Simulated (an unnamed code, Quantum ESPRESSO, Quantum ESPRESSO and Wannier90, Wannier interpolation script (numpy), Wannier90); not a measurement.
## Spin Hall response of TaRu

Aim: the intrinsic spin Hall conductivity of TaRu and its change with filling.

Program: Quantum ESPRESSO and Wannier90. Level of theory: PBE, plane waves, spinors with spin–orbit coupling; Wannier interpolation. Results are calculated unless marked as measured.

## 1. The structure

The structure is cubic, space group Pm-3m (No. 221). The conventional cell has a = 3.187 Å, b = 3.187 Å, c = 3.187 Å, α = 90.00°, β = 90.00°, γ = 90.00°. Ta has 8 Ru at 2.76 Å nearest. Nearest to Ru lie 8 Ta at 2.76 Å. Farther neighbours are not listed.

The cell is taken from the Crystallography Open Database. 

## 2. SCF on spinors

Anomalous and spin Hall currents need spin–orbit coupling here, so the states are spinors from the start. The run fixes the density and the energy scale for the windows of the Wannier step. With the coupling on, the direction of the moments lowers the symmetry and decides which components may be finite.

Starting order: parallel moments, majority spin along (0.00, 0.00, 1.00).

scf.in reads:

```
&control
  calculation = 'scf', prefix = 'w', outdir = './tmp', pseudo_dir = './pseudo'
/
&system
  ibrav = 0, nat = 2, ntyp = 2
  ecutwfc = 71
  occupations = 'smearing', smearing = 'fd', degauss = 0.003675
  nbnd = 55
  noncolin = .true., lspinorb = .true.
  starting_magnetization(2) = 0.141, angle1(2) = 0.0000, angle2(2) = 0.0000
/
&electrons
  conv_thr = 1e-09, mixing_beta = 0.4, mixing_mode = 'plain', electron_maxstep = 100
/
CELL_PARAMETERS angstrom
 3.18700000 0.00000000 0.00000000
 0.00000000 3.18700000 0.00000000
 0.00000000 0.00000000 3.18700000
ATOMIC_SPECIES
 Ta 1.0 Ta.upf
 Ru 1.0 Ru.upf
ATOMIC_POSITIONS crystal
 Ta 0.50000000 0.50000000 0.50000000
 Ru 0.00000000 0.00000000 0.00000000
K_POINTS automatic
 7 7 7 0 0 0
```

On the command line:

```console
> OMP_NUM_THREADS=1 mpirun -n 2 pw.x -nk 2 -in scf.in > scf.out
```

The log of the run:

```text
[excerpt: banner, timings and solver notes left out]
Program PWSCF v.7.5 starts
     bravais-lattice index     =            0
     lattice parameter (alat)  =       6.0226  a.u.
     unit-cell volume          =     218.4453 (a.u.)^3
     number of atoms/cell      =            2
     number of atomic types    =            2
     number of electrons       =        29.00
     number of Kohn-Sham states=           55
     kinetic-energy cutoff     =      71.0000  Ry
     charge density cutoff     =     284.0000  Ry
     scf convergence threshold =      1.0E-09
     mixing beta               =       0.4000
     number of iterations used =            8  plain     mixing
     Exchange-correlation= PBE
                           (   1   4   3   4   0   0   0)
     Noncollinear calculation with spin-orbit
     celldm(1)=   6.022557  celldm(2)=   0.000000  celldm(3)=   0.000000
     celldm(4)=   0.000000  celldm(5)=   0.000000  celldm(6)=   0.000000
     crystal axes: (cart. coord. in units of alat)
               a(1) = (   1.000000   0.000000   0.000000 )
               a(2) = (   0.000000   1.000000   0.000000 )
               a(3) = (   0.000000   0.000000   1.000000 )
     reciprocal axes: (cart. coord. in units 2 pi/alat)
               b(1) = (  1.000000  0.000000  0.000000 )
               b(2) = (  0.000000  1.000000  0.000000 )
               b(3) = (  0.000000  0.000000  1.000000 )
     PseudoPot. # 1 for Ta read from file:
     ./pseudo/Ta.upf
     Pseudo is Norm-conserving + core correction, Zval = 13.0
     Generated using ONCVPSP code by D. R. Hamann
     PseudoPot. # 2 for Ru read from file:
     ./pseudo/Ru.upf
     Pseudo is Norm-conserving + core correction, Zval = 16.0
     Generated using ONCVPSP code by D. R. Hamann
     atomic species   valence    mass     pseudopotential
     Ta               13.00     1.00000     Ta( 1.00)
     Ru               16.00     1.00000     Ru( 1.00)
     16 Sym. Ops., with inversion, found
   Cartesian axes
     site n.     atom                  positions (alat units)
         1        Ta     tau(   1) = (   0.5000000   0.5000000   0.5000000  )
         2        Ru     tau(   2) = (   0.0000000   0.0000000   0.0000000  )
     number of k points=    40  Fermi-Dirac smearing, width (Ry)=  0.0037
                       cart. coord. in units 2pi/alat
        k(    1) = (   0.0000000   0.0000000   0.0000000), wk =   0.0029155
        k(    2) = (   0.0000000   0.0000000   0.1428571), wk =   0.0058309
[... cut ...]
    19.6284  19.6284  19.9990  19.9991  21.2832  21.2833  21.5529  21.5529
    22.7491  22.7492  24.8341  24.8342  25.8334  25.8334  26.9139  26.9139
    29.9101  29.9102  32.0663  32.0663  33.4038  33.4038  33.6806  33.6806
    35.9836  35.9836  37.5029  37.5030  43.0162  43.0162  43.7779
          k = 0.2857 0.4286 0.2857 (  2213 PWs)   bands (ev):
   -52.0733 -52.0733 -47.3782 -47.3782 -24.4564 -24.4564 -21.1470 -21.1470
   -21.0718 -21.0718 -20.2468 -20.2468 -11.6914 -11.6914 -11.6067 -11.6067
    16.2125  16.2126  16.6785  16.6785  17.2893  17.2893  17.5052  17.5053
    17.9032  17.9032  18.6157  18.6157  21.3221  21.3222  21.5198  21.5199
    22.8642  22.8642  24.3287  24.3288  26.1204  26.1204  28.3936  28.3937
    30.5907  30.5908  32.0699  32.0700  32.9806  32.9806  34.4224  34.4224
    35.7235  35.7236  37.5685  37.5685  40.9646  40.9647  41.7388
          k = 0.4286 0.4286 0.2857 (  2226 PWs)   bands (ev):
   -52.0712 -52.0712 -47.3740 -47.3740 -24.4638 -24.4638 -21.1539 -21.1539
   -21.0774 -21.0774 -20.2702 -20.2702 -11.7241 -11.7241 -11.6429 -11.6428
    16.2868  16.2868  16.6967  16.6967  17.0850  17.0850  17.3024  17.3024
    18.8015  18.8015  19.0242  19.0242  21.0496  21.0497  21.2396  21.2397
    23.6666  23.6667  24.8399  24.8399  27.2981  27.2981  28.7947  28.7947
    29.6726  29.6726  30.2703  30.2704  32.9437  32.9438  34.0990  34.0990
    34.6845  34.6845  35.7634  35.7634  42.7098  42.7099  43.2132
     the Fermi energy is    21.0687 ev
!    total energy              =    -332.66535396 Ry
     estimated scf accuracy    <          4.0E-10 Ry
     smearing contrib. (-TS)   =      -0.00147866 Ry
     internal energy E=F+TS    =    -332.66387530 Ry
     The total energy is F=E-TS. E is the sum of the following terms:
     one-electron contribution =     -60.86013366 Ry
     hartree contribution      =      47.62164851 Ry
     xc contribution           =     -63.81025000 Ry
     ewald contribution        =    -255.61514015 Ry
     total magnetization       =     0.00     0.00     0.00 Bohr mag/cell
     absolute magnetization    =     0.00 Bohr mag/cell
     convergence has been achieved in  16 iterations
     XML data file, charge density, pseudopotentials, collected wavefunctions
     Called by init_run:
     Called by electrons:
     Called by c_bands:
     Called by *egterg:
     Called by h_psi:
                                        0.00s GPU  (    1188 calls)
     General routines
     Parallel routines
=------------------------------------------------------------------------------=
   JOB DONE.
=------------------------------------------------------------------------------=
=------------------------------------------------------------------------------=
   JOB DONE.
=------------------------------------------------------------------------------=
```

The job ended after 10 min (2 MPI ranks of Intel Xeon 6975P-C (Granite Rapids), shared host).

Numbers from this step:

| Quantity | Value |
| --- | --- |
| Fermi energy | 21.07 eV |
| magnetization | 0, 0, 0 μB |
| absolute magnetization | 0 μB |

Spin moment in the sphere by atom:

```
atom  x (μB)  y (μB)  z (μB)    size
 Ta1  0.0000  0.0000  0.0000  0.0000
 Ru2  0.0000  0.0000  0.0001  0.0001
```

The moments are lost.

## 3. Reference path

A path that lies mostly off the mesh serves as the test of the interpolation.

bands.in reads:

```
&control
  calculation = 'bands', prefix = 'w', outdir = './tmp', pseudo_dir = './pseudo', verbosity = 'low'
/
&system
  ibrav = 0, nat = 2, ntyp = 2
  ecutwfc = 71
  occupations = 'smearing', smearing = 'fd', degauss = 0.003675
  nbnd = 55
  noncolin = .true., lspinorb = .true.
  starting_magnetization(2) = 0.141, angle1(2) = 0.0000, angle2(2) = 0.0000
/
&electrons
  conv_thr = 1e-09, mixing_beta = 0.4, mixing_mode = 'plain', electron_maxstep = 100, diago_full_acc = .true.
/
CELL_PARAMETERS angstrom
 3.18700000 0.00000000 0.00000000
 0.00000000 3.18700000 0.00000000
 0.00000000 0.00000000 3.18700000
ATOMIC_SPECIES
 Ta 1.0 Ta.upf
 Ru 1.0 Ru.upf
ATOMIC_POSITIONS crystal
 Ta 0.50000000 0.50000000 0.50000000
 Ru 0.00000000 0.00000000 0.00000000
K_POINTS crystal_b
6
 0.00000000 0.00000000 0.00000000 10
 0.00000000 0.50000000 0.00000000 10
 0.50000000 0.50000000 0.00000000 10
 0.00000000 0.00000000 0.00000000 10
 0.50000000 0.50000000 0.50000000 10
 0.00000000 0.50000000 0.00000000 10
```

On the command line:

```console
> OMP_NUM_THREADS=1 mpirun -n 2 pw.x -nk 2 -in bands.in > bands.out
```

The log of the run:

```text
[excerpt: banner, timings and solver notes left out]
[banner, memory and clock lines left out]
     bravais-lattice index     =            0
     lattice parameter (alat)  =       6.0226  a.u.
     unit-cell volume          =     218.4453 (a.u.)^3
     number of atoms/cell      =            2
     number of atomic types    =            2
     number of electrons       =        29.00
     number of Kohn-Sham states=           55
     kinetic-energy cutoff     =      71.0000  Ry
     charge density cutoff     =     284.0000  Ry
     Exchange-correlation= PBE
[...]
-52.0804 -52.0803 -47.3933 -47.3933 -24.4265 -24.4265 -21.0782 -21.0781
   -20.9999 -20.9999 -20.2626 -20.2626 -11.6854 -11.6854 -11.4162 -11.4162
    15.8671  15.8671  16.3664  16.3664  17.2417  17.2417  18.5655  18.5656
    18.7731  18.7731  18.8236  18.8236  19.6878  19.6879  20.9197  20.9197
    21.2388  21.2388  21.8486  21.8487  23.4258  23.4258  25.4748  25.4748
    35.0029  35.0029  35.8370  35.8370  36.3637  36.3638  37.0859  37.0860
    37.9538  37.9540  39.5556  39.5556  40.1761  40.1762  41.9599
     XML data file, pseudopotentials, collected wavefunctions
                                        0.00s GPU  (    1195 calls)
                                        0.00s GPU  (    1195 calls)
```

Elapsed: 89 s, on 2 MPI ranks.

## 4. States on the Wannier mesh

This interface needs every point of a uniform mesh, without symmetry, and many empty states for the outer window.

nscf.in reads:

```
&control
  calculation = 'nscf', prefix = 'w', outdir = './tmp', pseudo_dir = './pseudo', verbosity = 'low'
/
&system
  ibrav = 0, nat = 2, ntyp = 2
  ecutwfc = 71
  occupations = 'smearing', smearing = 'fd', degauss = 0.003675
  nbnd = 90
  noncolin = .true., lspinorb = .true.
  starting_magnetization(2) = 0.141, angle1(2) = 0.0000, angle2(2) = 0.0000
  nosym = .true., noinv = .true.
/
&electrons
  conv_thr = 1e-09, mixing_beta = 0.4, mixing_mode = 'plain', electron_maxstep = 100, diago_full_acc = .true.
/
CELL_PARAMETERS angstrom
 3.18700000 0.00000000 0.00000000
 0.00000000 3.18700000 0.00000000
 0.00000000 0.00000000 3.18700000
ATOMIC_SPECIES
 Ta 1.0 Ta.upf
 Ru 1.0 Ru.upf
ATOMIC_POSITIONS crystal
 Ta 0.50000000 0.50000000 0.50000000
 Ru 0.00000000 0.00000000 0.00000000
K_POINTS crystal
64
 0.0000000000 0.0000000000 0.0000000000 0.01562500
 0.0000000000 0.0000000000 0.2500000000 0.01562500
 0.0000000000 0.0000000000 0.5000000000 0.01562500
 ... (the rest of the uniform mesh)
```

On the command line:

```console
> OMP_NUM_THREADS=1 mpirun -n 2 pw.x -nk 2 -in nscf.in > nscf.out
```

The log of the run:

```text
[excerpt: banner, timings and solver notes left out]
[banner, memory and clock lines left out]
     bravais-lattice index     =            0
     lattice parameter (alat)  =       6.0226  a.u.
     unit-cell volume          =     218.4453 (a.u.)^3
     number of atoms/cell      =            2
     number of atomic types    =            2
     number of electrons       =        29.00
     number of Kohn-Sham states=           90
     kinetic-energy cutoff     =      71.0000  Ry
     charge density cutoff     =     284.0000  Ry
[...]
41.5434  41.5434  47.7562  47.7563  47.9598  47.9598  47.9883  47.9883
    50.0749  50.0750  50.4200  50.4201  50.6054  50.6055  50.9593  50.9593
    54.4513  54.4513  54.4834  54.4834  59.1678  59.1678  59.2542  59.2542
    59.3543  59.3543  62.0871  62.0871  62.5372  62.5372  63.7578  63.7578
    64.0322  64.0322
     the Fermi energy is    21.0137 ev
     (compare with:    21.0687 eV, computed in scf)
     XML data file, pseudopotentials, collected wavefunctions
                                        0.00s GPU  (    1352 calls)
                                        0.00s GPU  (    1352 calls)
```

The job ended after 2.2 min (2 MPI ranks; 3.5 min of CPU time).

## 5. Overlaps, projections and spin matrices

Overlaps between neighbouring points give spreads and the position operator; the spin matrices serve the spin current.

pw2wan.in reads:

```
&inputpp
  outdir = './tmp', prefix = 'w', seedname = 'w'
  write_mmn = .true., write_amn = .true., write_spn = .true., spn_formatted = .true.
/
```

On the command line:

```console
> OMP_NUM_THREADS=1 mpirun -n 2 pw2wannier90.x -in pw2wan.in > pw2wannier90.out
```

The log of the run:

```text
[excerpt: banner, timings and solver notes left out]
[banner, memory and clock lines left out]
     Reading nscf_save data
     ./tmp/w.save/
     IMPORTANT: XC functional enforced from input :
     Exchange-correlation= PBE
                           (   1   4   3   4   0   0   0)
     Any further DFT definition will be discarded
     Please, verify this is what you really want
     Reading collected, re-writing distributed wavefunctions
      Spin CASE ( non-collinear )
  Wannier mode is: standalone
  -----------------
  *** Reading nnkp
  -----------------
[...]
0.500000    0.500000    0.500000  1  1  1    1.000000
[... cut ...]
  *** Compute  A projections
  Number of local k points =       64
  AMN calculated
  ---------------
  *** Compute  M
  ---------------
  Number of local k points =       64
  MMN calculated
  ------------------
  *** Compute  Spin
  ------------------
  Number of local k points =       64
  SPIN calculated
  *** Orbital terms are not computed
  *** SHC terms are not computed
  ----------------
  *** Write bands
  ----------------
  *** Plot info is not printed
  *** Parity info is not printed
  ------------
  *** Stop pp
  ------------
     Internal routines:
     Internal routines:
```

It took 38 s on 2 MPI ranks; 44 s of CPU time.

## 6. Wannier90

The subspace is chosen for smoothness across the zone with the frozen states kept; with no localisation steps the functions are the projections of the trial orbitals on that subspace.

w.win reads:

```
num_wann = 36
num_bands = 74
exclude_bands = 1-16
dis_win_max = 62.74
dis_froz_max = 24.07
dis_num_iter = 40
dis_conv_tol = 1e-7
dis_mix_ratio = 0.8
num_iter = 0
conv_tol = 1e-6
conv_window = 4
num_print_cycles = 50
guiding_centres = true
spinors = true
spn_formatted = true
write_u_matrices = true
begin projections
f=0.500000,0.500000,0.500000:s;p;d
f=0.000000,0.000000,0.000000:s;p;d
end projections
begin unit_cell_cart
ang
 3.18700000 0.00000000 0.00000000
 0.00000000 3.18700000 0.00000000
 0.00000000 0.00000000 3.18700000
end unit_cell_cart
begin atoms_frac
Ta 0.50000000 0.50000000 0.50000000
Ru 0.00000000 0.00000000 0.00000000
end atoms_frac
mp_grid = 4 4 4
begin kpoints
 0.0000000000 0.0000000000 0.0000000000
 0.0000000000 0.0000000000 0.2500000000
 0.0000000000 0.0000000000 0.5000000000
 ... (the rest of the uniform mesh)
end kpoints
```

On the command line:

```console
> OMP_NUM_THREADS=1 mpirun -n 2 wannier90.x w > wannier90.out
```

The log of the run:

```text
[excerpt: banners, tables of k-points and intermediate centres left out]
                                    SYSTEM
                                    ------
                              Lattice Vectors (Ang)
                    a_1     3.187000   0.000000   0.000000
                    a_2     0.000000   3.187000   0.000000
                    a_3     0.000000   0.000000   3.187000
                   Unit Cell Volume:      32.37026  (Ang^3)
                        Reciprocal-Space Vectors (Ang^-1)
                    b_1     1.971505   0.000000   0.000000
                    b_2     0.000000   1.971505   0.000000
                    b_3     0.000000   0.000000   1.971505
 *----------------------------------------------------------------------------*
 |   Site       Fractional Coordinate          Cartesian Coordinate (Ang)     |
 +----------------------------------------------------------------------------+
 | ta   1   0.50000   0.50000   0.50000   |    1.59350   1.59350   1.59350    |
 | ru   1   0.00000   0.00000   0.00000   |    0.00000   0.00000   0.00000    |
 *----------------------------------------------------------------------------*
                                ------------
                                K-POINT GRID
[... cut ...]
  WF centre and spread   18  (  1.593500,  1.593500,  1.593500 )     1.08164723
  WF centre and spread   19  ( -0.000000,  0.000000,  0.000000 )     1.98882966
  WF centre and spread   20  (  0.000000,  0.000000,  0.000000 )     1.98883147
  WF centre and spread   21  ( -0.000000,  0.000000, -0.000000 )     1.98678960
  WF centre and spread   22  (  0.000000, -0.000000,  0.000000 )     1.98679113
  WF centre and spread   23  (  0.000000, -0.000000,  0.000000 )     1.98679026
  WF centre and spread   24  ( -0.000000,  0.000000,  0.000000 )     1.98679175
  WF centre and spread   25  ( -0.000000, -0.000000,  0.000000 )     1.98679026
  WF centre and spread   26  ( -0.000000,  0.000000,  0.000000 )     1.98679175
  WF centre and spread   27  ( -0.000000,  0.000000,  0.000000 )     0.86210221
  WF centre and spread   28  (  0.000000, -0.000000, -0.000000 )     0.86210425
  WF centre and spread   29  (  0.000000, -0.000000,  0.000000 )     0.80919627
  WF centre and spread   30  (  0.000000,  0.000000,  0.000000 )     0.80919661
  WF centre and spread   31  ( -0.000000,  0.000000,  0.000000 )     0.80919627
  WF centre and spread   32  (  0.000000,  0.000000,  0.000000 )     0.80919661
  WF centre and spread   33  (  0.000000, -0.000000,  0.000000 )     0.86210218
  WF centre and spread   34  ( -0.000000,  0.000000, -0.000000 )     0.86210439
  WF centre and spread   35  ( -0.000000, -0.000000,  0.000000 )     0.80919631
  WF centre and spread   36  ( -0.000000,  0.000000,  0.000000 )     0.80919657
  Sum of centres and spreads ( 28.683000, 28.683000, 28.683000 )    53.51002550
         Spreads (Ang^2)       Omega I      =    31.414387410
        ================       Omega D      =     0.000728526
                               Omega OD     =    22.094909560
    Final Spread (Ang^2)       Omega Total  =    53.510025496
 Writing checkpoint file w.chk... done
 *---------------------------------------------------------------------------*
 |                               PLOTTING                                    |
 *---------------------------------------------------------------------------*
 *===========================================================================*
 *===========================================================================*
 All done: wannier90 exiting
```

Wannier90's subspace iteration was stopped at its cap, which is common practice; the check of the interpolation is the first test of the model.

Numbers from this step:

```yaml
gauge_invariant_spread: 31.41 Å²
diagonal_spread: 7.29e-4 Å²
off_diagonal_spread: 22.09 Å²
total_spread: 53.51 Å²
```

[end of part 1 of 3]

[Logs and program files are shortened in this print: banners, set-up blocks, solver, clock and traceback lines can be left out without a mark of their own.]

[Logs are printed without paths, hosts, clocks, repeated set-up lines and the standing remarks that a program may print on its own settings, such as how far it seeks lower states.]

[Hosts, paths, dates, database ids (printed as entryN), source tags and the programs' standing remarks are cut or masked in the printed files.]

[Where a cell is said to come from a database of computed structures, the database is the Materials Project.]

[Lattice constants of own cells that a recipe calls measured were typed without a cited source.]
